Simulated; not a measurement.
**TaAlO4 (C2/m): the host for defect calculations**

Aim: the runs on the perfect crystal TaAlO4 (C2/m) that a defect calculation needs first.

Program: an electronic-structure code. Level of theory: plane-wave PAW DFT, LDA; single point of the host's primitive cell on a dense mesh, in the first sound run; inputs show where later runs differ. Results are calculated unless marked as measured.

## (1) Starting point

The structure is monoclinic, space group C2/m (No. 12). Conventional cell: a = 12.052 Å, b = 3.750 Å, c = 6.403 Å, α = 90.00°, β = 107.73°, γ = 90.00°. Nearest to Ta lie 6 O at 1.80 to 2.24 Å. Nearest to Al lie 6 O at 1.80 to 1.96 Å. O has 1 Al at 1.94 Å and 2 Ta at 1.95 Å nearest. Nearest to O lie 1 Al at 1.83 Å and 2 Ta at 1.88 to 2.24 Å. Nearest to O lie 1 Ta at 1.80 Å and 1 Al at 1.80 Å. Nearest to O lie 3 Al at 1.92 to 1.96 Å and 1 Ta at 2.14 Å. Farther neighbours and most contacts between anions are not listed.

## (2) Primitive cell on a dense mesh

A dense mesh gives the host's converged energy, against which the supercell's sampling is tested.

The input, dense/input.yaml:

```yaml
crystal:
  lattice:
    - [6.0258864312, -1.8749536626, 0.0010164962]
    - [6.0258864312, 1.8749536626, 0.0010164962]
    - [-1.9513891094, 0.0, 6.0985647023]
  atoms:
    - { symbol: Ta, position: [0.1059371375, 0.1059371375, 0.2319801853] }
    - { symbol: Ta, position: [0.8940628625, 0.8940628625, 0.7680198147] }
    - { symbol: Al, position: [0.2008245146, 0.2008245146, 0.8209690478] }
    - { symbol: Al, position: [0.7991754854, 0.7991754854, 0.1790309522] }
    - { symbol: O, position: [0.6420509559, 0.6420509559, 0.2019629003] }
    - { symbol: O, position: [0.3579490441, 0.3579490441, 0.7980370997] }
    - { symbol: O, position: [0.0578199708, 0.0578199708, 0.8660203206] }
    - { symbol: O, position: [0.9421800292, 0.9421800292, 0.1339796794] }
    - { symbol: O, position: [0.8586415088, 0.8586415088, 0.4736912788] }
    - { symbol: O, position: [0.1413584912, 0.1413584912, 0.5263087212] }
    - { symbol: O, position: [0.737372956, 0.737372956, 0.8578353783] }
    - { symbol: O, position: [0.262627044, 0.262627044, 0.1421646217] }
basis:
  ecutwfc: 420
  xc_grid: 2
hamiltonian:
  xc: lda
kpoints:
  mp_grid: { grid: [8, 8, 5] }
scf:
  occupations: { method: fermi_dirac, width: 0.01 }
  max_iter: 80
```

Command:

```sh
dft run input.yaml --threads 4 --pin off --max-ram 15073MiB --backend cpu --events-out ev --progress --plain --runs-dir out
```

Numbers of over 12 decimals in the logs are rounded to 6 here.

Output:

```text
Engine: dft, aarch64-unknown-linux-gnu
Pseudopotentials: kind: paw
Pseudopotential: Ta, paw, valence charge 13, recommended cutoff 420 eV (normal), Ta.paw
Pseudopotential: Al, paw, valence charge 3, recommended cutoff 420 eV (normal), Al.paw
Pseudopotential: O, paw, valence charge 6, recommended cutoff 420 eV (normal), O.paw
Functional definition: SPW92
  exchange = slater_x
  correlation = pw_c
Crystal: 12 atoms, lattice volume = 137.814 Å³
Basis set: ecut = 420 eV, 2713 PW (Γ), exchange–correlation on 90×90×90 points (8 copies of the dense FFT grid, shifted against one another)
Bands: 52, of which v1, the nominal top of the filled ones, is band 40 counted from 1 (39 counted from 0)
Symmetry: 4 space group operations
Space group: C2/m (ITA 12), of the structure as read, at distance tolerance 5.2e-5 Å
k-points: 93 of 320
Non-local potential: Ta, projectors of the file, l = 0: 3, l = 1: 2, l = 2: 2, l = 3: 1
Non-local potential: Al, projectors of the file, l = 0: 2, l = 1: 2, l = 2: 1
Non-local potential: O, projectors of the file, l = 0: 2, l = 1: 2, l = 2: 1
PAW form: soft (Blöchl's): semilocal exchange-correlation on the pseudo side does not see the compensation charge
PAW frozen core: Ta, regenerated for the run's functional, and the local potential with it (the file was generated under x = pbe(κ = 0.804, μ = 0.219515), c = pbe(β = 0.066725))
PAW frozen core: Al, regenerated for the run's functional, and the local potential with it (the file was generated under x = pbe(κ = 0.804, μ = 0.219515), c = pbe(β = 0.066725))
PAW frozen core: O, regenerated for the run's functional, and the local potential with it (the file was generated under x = pbe(κ = 0.804, μ = 0.219515), c = pbe(β = 0.066725))
PAW one-centre angular grid: Ta, 590 points (default); XC on 64 Gauss nodes
PAW one-centre angular grid: Al, 110 points (default); XC on 64 Gauss nodes
PAW one-centre angular grid: O, 110 points (default); XC on 64 Gauss nodes
Initial density: superposition of atomic densities (neutral atoms: chi_scale 0, normalization atom), corrected by the library's trained network
Initial wavefunctions: pseudopotential atomic-orbital guess
Functional: x = slater, c = lda
SCF iter   1: F=—  HF=-24849.266288 eV  |F-HF|=—  |Δ(HF+E_count)|=         —  Δρ=1.86e-2  dr2=4.57e-1  ethr=1.77e-3  ⟨swp⟩=6.4  Hψ=20134  notcnv=0  defer=89
preconditioner: auto → Resta (q_TF=auto, 2.492 Å⁻¹)  ε∞=4.7  [insulator: Δε(μ)=3.872 eV  Ē_g=13.076 eV  σ=0.010 eV  W_gap=1.00  n_scr=36 (ndim 8)  ℏωp=25.3 eV  f_vac=0.096  D(μ)=0.00/eV (n_scr^D=0)  ε∞_Penn≈4.7]
SCF iter   2: F=—  HF=-24849.161859 eV  |F-HF|=—  |Δ(HF+E_count)|=   1.04e-1  Δρ=5.85e-3  dr2=2.75e-2  ethr=5.71e-4  ⟨swp⟩=2.0  Hψ=8318  notcnv=0  defer=535
SCF iter   3: F=—  HF=-24849.155857 eV  |F-HF|=—  |Δ(HF+E_count)|=   6.00e-3  Δρ=2.29e-3  dr2=4.37e-3  ethr=3.44e-5  ⟨swp⟩=2.2  Hψ=7283  notcnv=0  defer=70
automatic band count: iteration 3 solves 47 bands in place of 52: the levels show a gap, and the empty bands left out lie too high to hold charge; the band table lists the bands solved (type scf.n_extra_bands for more)
SCF iter   4: F=—  HF=-24849.154942 eV  |F-HF|=—  |Δ(HF+E_count)|=   9.15e-4  Δρ=1.11e-3  dr2=1.45e-3  ethr=5.46e-6  ⟨swp⟩=2.0  Hψ=7235  notcnv=0  defer=70
SCF iter   5: F=—  HF=-24849.154624 eV  |F-HF|=—  |Δ(HF+E_count)|=   3.18e-4  Δρ=1.88e-4  dr2=5.12e-5  ethr=1.81e-6  ⟨swp⟩=2.0  Hψ=7125  notcnv=0  defer=70
SCF iter   6: F=—  HF=-24849.154597 eV  |F-HF|=—  |Δ(HF+E_count)|=   2.69e-5  Δρ=1.38e-4  dr2=2.35e-5  ethr=6.40e-8  ⟨swp⟩=2.0  Hψ=7228  notcnv=0  defer=70
SCF iter   7: F=—  HF=-24849.154594 eV  |F-HF|=—  |Δ(HF+E_count)|=   3.40e-6  Δρ=3.24e-5  dr2=2.28e-6  ethr=2.94e-8  ⟨swp⟩=2.0  Hψ=6927  notcnv=0  defer=70
SCF iter   8: F=—  HF=-24849.154594 eV  |F-HF|=—  |Δ(HF+E_count)|=   3.72e-7  Δρ=1.31e-5  dr2=3.10e-7  ethr=2.86e-9  ⟨swp⟩=2.0  Hψ=6499  notcnv=0  defer=70
SCF iter   9: F=-24849.154594 eV  HF=-24849.154594 eV  |F-HF|=2.32e-8  |Δ(HF+E_count)|=   6.17e-8  Δρ=7.13e-6  dr2=7.12e-8  ethr=1.72e-10  ⟨swp⟩=3.0  Hψ=9519  notcnv=0
SCF 1 converged in 9 iterations: F = -24849.154594 eV  dr2 = 7.12e-8
  greatest PAW one-centre occupation: 1.000 electrons in one spin orbital (limit 2), on the Ta atom at site 1 (counted from 0), in its partial waves of l = 0
SCF converged after 9 iterations
Free energy (F): -24849.154594 eV
Harris-Foulkes:  -24849.154594 eV  (|F-HF|=2.32e-8)
Internal energy: -24849.154594 eV  (E = F + TS)
E sigma→0 (E₀):  -24849.154594 eV
Fermi energy:    8.711480 eV
--- Per-component energies (eV) ---
  E_band       = -527.290097
  E_kinetic    = 2189.260408
  E_local      = -5461.874174  (includes V_loc(G=0)·N_el)
  E_nonlocal   = 461.767951
  E_hartree    = 2021.725516
  E_xc         = -1094.629214
  E_vxc        = -1215.557064  (∫ρ·V_xc dr)
  E_paw        = -18366.507422  (= ΣΔE_a)
  E_vpaw       = -544.361340  (= ΣTr[D̂ρ^β])
  E_aug_tail   = 0.020589  (compensation charges beyond the density's cutoff)
  E_ewald      = -4600.322859
  E_core_change = 1.404611  (= ΣΔE_core)
  E_smearing   = -0.000000  (= −TS)
  E_closure    = 0.000000  (closes the sum)
  Σ components = -24849.154594   (vs F -24849.154594, Δ=0.00e0)
```

It took 7.9 s on 4 threads of Arm Neoverse V1, shared host; peak memory 0.77 GiB; 31 s of CPU time.

## (3) Self-consistent run

This step: plane-wave PAW DFT, LDA; single point of the defect-free supercell, a test of its k-points.

System of this step: TaAlO4 (C2/m). The cell holds 144 atoms: 24 Ta, 24 Al and 96 O. Its edges and angles: a = 11.250 Å, b = 12.622 Å, c = 12.806 Å, α = 106.9°, β = 90.0°, γ = 107.3°.

The input, pristine.sampling/input.yaml:

```yaml
crystal:
  lattice:
    - [0.0, -11.2497219756, 0.0]
    - [-12.0517728624, 3.7499073252, -0.0020329923]
    - [3.9027782187, 0.0, -12.1971294045]
  atoms:
    - { symbol: Ta, position: [0.2980209542, 0.3940628625, 0.3840099074] }
    - { symbol: Ta, position: [0.0353123792, 0.1059371375, 0.1159900926] }
    - { symbol: Al, position: [0.2663918285, 0.2991754854, 0.0895154761] }
    - { symbol: Al, position: [0.0669415049, 0.2008245146, 0.4104845239] }
    - { symbol: O, position: [0.119316348, 0.357949044, 0.3990185498] }
    - { symbol: O, position: [0.2140169853, 0.142050956, 0.1009814502] }
    - { symbol: O, position: [0.3140600097, 0.4421800292, 0.0669898397] }
    - { symbol: O, position: [0.0192733236, 0.0578199708, 0.4330101603] }
    - { symbol: O, position: [0.0471194971, 0.1413584912, 0.2631543606] }
    - { symbol: O, position: [0.2862138363, 0.3586415088, 0.2368456394] }
    - { symbol: O, position: [0.087542348, 0.262627044, 0.0710823108] }
    - { symbol: O, position: [0.2457909853, 0.237372956, 0.4289176892] }
    - { symbol: Ta, position: [0.2980209542, 0.3940628625, 0.8840099074] }
    - { symbol: Ta, position: [0.0353123792, 0.1059371375, 0.6159900926] }
    - { symbol: Al, position: [0.2663918285, 0.2991754854, 0.5895154761] }
    - { symbol: Al, position: [0.0669415049, 0.2008245146, 0.9104845239] }
    - { symbol: O, position: [0.119316348, 0.357949044, 0.8990185498] }
    - { symbol: O, position: [0.2140169853, 0.142050956, 0.6009814502] }
    - { symbol: O, position: [0.3140600097, 0.4421800292, 0.5669898397] }
    - { symbol: O, position: [0.0192733236, 0.0578199708, 0.9330101603] }
    - { symbol: O, position: [0.0471194971, 0.1413584912, 0.7631543606] }
    - { symbol: O, position: [0.2862138363, 0.3586415088, 0.7368456394] }
    - { symbol: O, position: [0.087542348, 0.262627044, 0.5710823109] }
    - { symbol: O, position: [0.2457909853, 0.237372956, 0.9289176892] }
    - { symbol: Ta, position: [0.2980209542, 0.8940628625, 0.3840099074] }
    - { symbol: Ta, position: [0.0353123792, 0.6059371375, 0.1159900926] }
    - { symbol: Al, position: [0.2663918285, 0.7991754853, 0.0895154761] }
    - { symbol: Al, position: [0.0669415049, 0.7008245147, 0.4104845239] }
    - { symbol: O, position: [0.119316348, 0.857949044, 0.3990185498] }
    - { symbol: O, position: [0.2140169853, 0.642050956, 0.1009814502] }
[... 108 atom lines left out ...]
    - { symbol: O, position: [0.9807266764, 0.9421800292, 0.5669898397] }
    - { symbol: O, position: [0.6859399903, 0.5578199708, 0.9330101603] }
    - { symbol: O, position: [0.7137861637, 0.6413584912, 0.7631543606] }
    - { symbol: O, position: [0.9528805029, 0.8586415088, 0.7368456394] }
    - { symbol: O, position: [0.7542090147, 0.762627044, 0.5710823109] }
    - { symbol: O, position: [0.912457652, 0.737372956, 0.9289176892] }
basis:
  ecutwfc: 420
  xc_grid: 2
hamiltonian:
  xc: lda
kpoints:
  mp_grid: { grid: [1, 1, 1] }
scf:
  occupations: { method: fermi_dirac, width: 0.01 }
  max_iter: 80
```

Output:

```text
[...]
Crystal: 144 atoms, lattice volume = 1653.765 Å³
Basis set: ecut = 420 eV, 32329 PW (Γ), exchange–correlation on 160×180×180 points (8 copies of the dense FFT grid, shifted against one another)
Bands: 624, of which v1, the nominal top of the filled ones, is band 480 counted from 1 (479 counted from 0)
Symmetry: 24 space group operations
[...]
k-points: 1
[...]
SCF iter   1: F=—  HF=-298191.317473 eV  |F-HF|=—  |Δ(HF+E_count)|=         —  Δρ=1.87e-2  dr2=5.55e0  ethr=1.77e-3  ⟨swp⟩=7.0  Hψ=2646  notcnv=0  defer=6
[...]
SCF iter  10: F=-298189.959112 eV  HF=-298189.959112 eV  |F-HF|=2.11e-8  |Δ(HF+E_count)|=   4.17e-8  Δρ=2.73e-6  dr2=1.30e-7  ethr=1.04e-10  ⟨swp⟩=3.0  Hψ=1121  notcnv=0
SCF 1 converged in 10 iterations: F = -298189.959112 eV  dr2 = 1.30e-7
[...]
SCF converged after 10 iterations
Free energy (F): -298189.959112 eV
[...]
Internal energy: -298189.959112 eV  (E = F + TS)
E sigma→0 (E₀):  -298189.959112 eV
Fermi energy:    8.682607 eV
[...]
```

It took 30 s on 4 threads; peak memory 2.5 GiB; 1.9 min of CPU time.

Numbers from this step:

```
energy over dense mesh : -7.22e-4 eV/atom
```

[end of part 1 of 3]

[Logs are printed without paths, hosts, clocks, repeated set-up lines and the standing remarks that a program may print on its own settings, such as how far it seeks lower states.]

[Hosts, paths, dates, database ids (printed as entryN), source tags and the programs' standing remarks are cut or masked in the printed files.]

[Runs of the host that timed out are not shown.]

[For some hosts the program warned that the k-mesh of the response run may be too coarse for force constants and the static dielectric constant; such warnings are not always shown.]
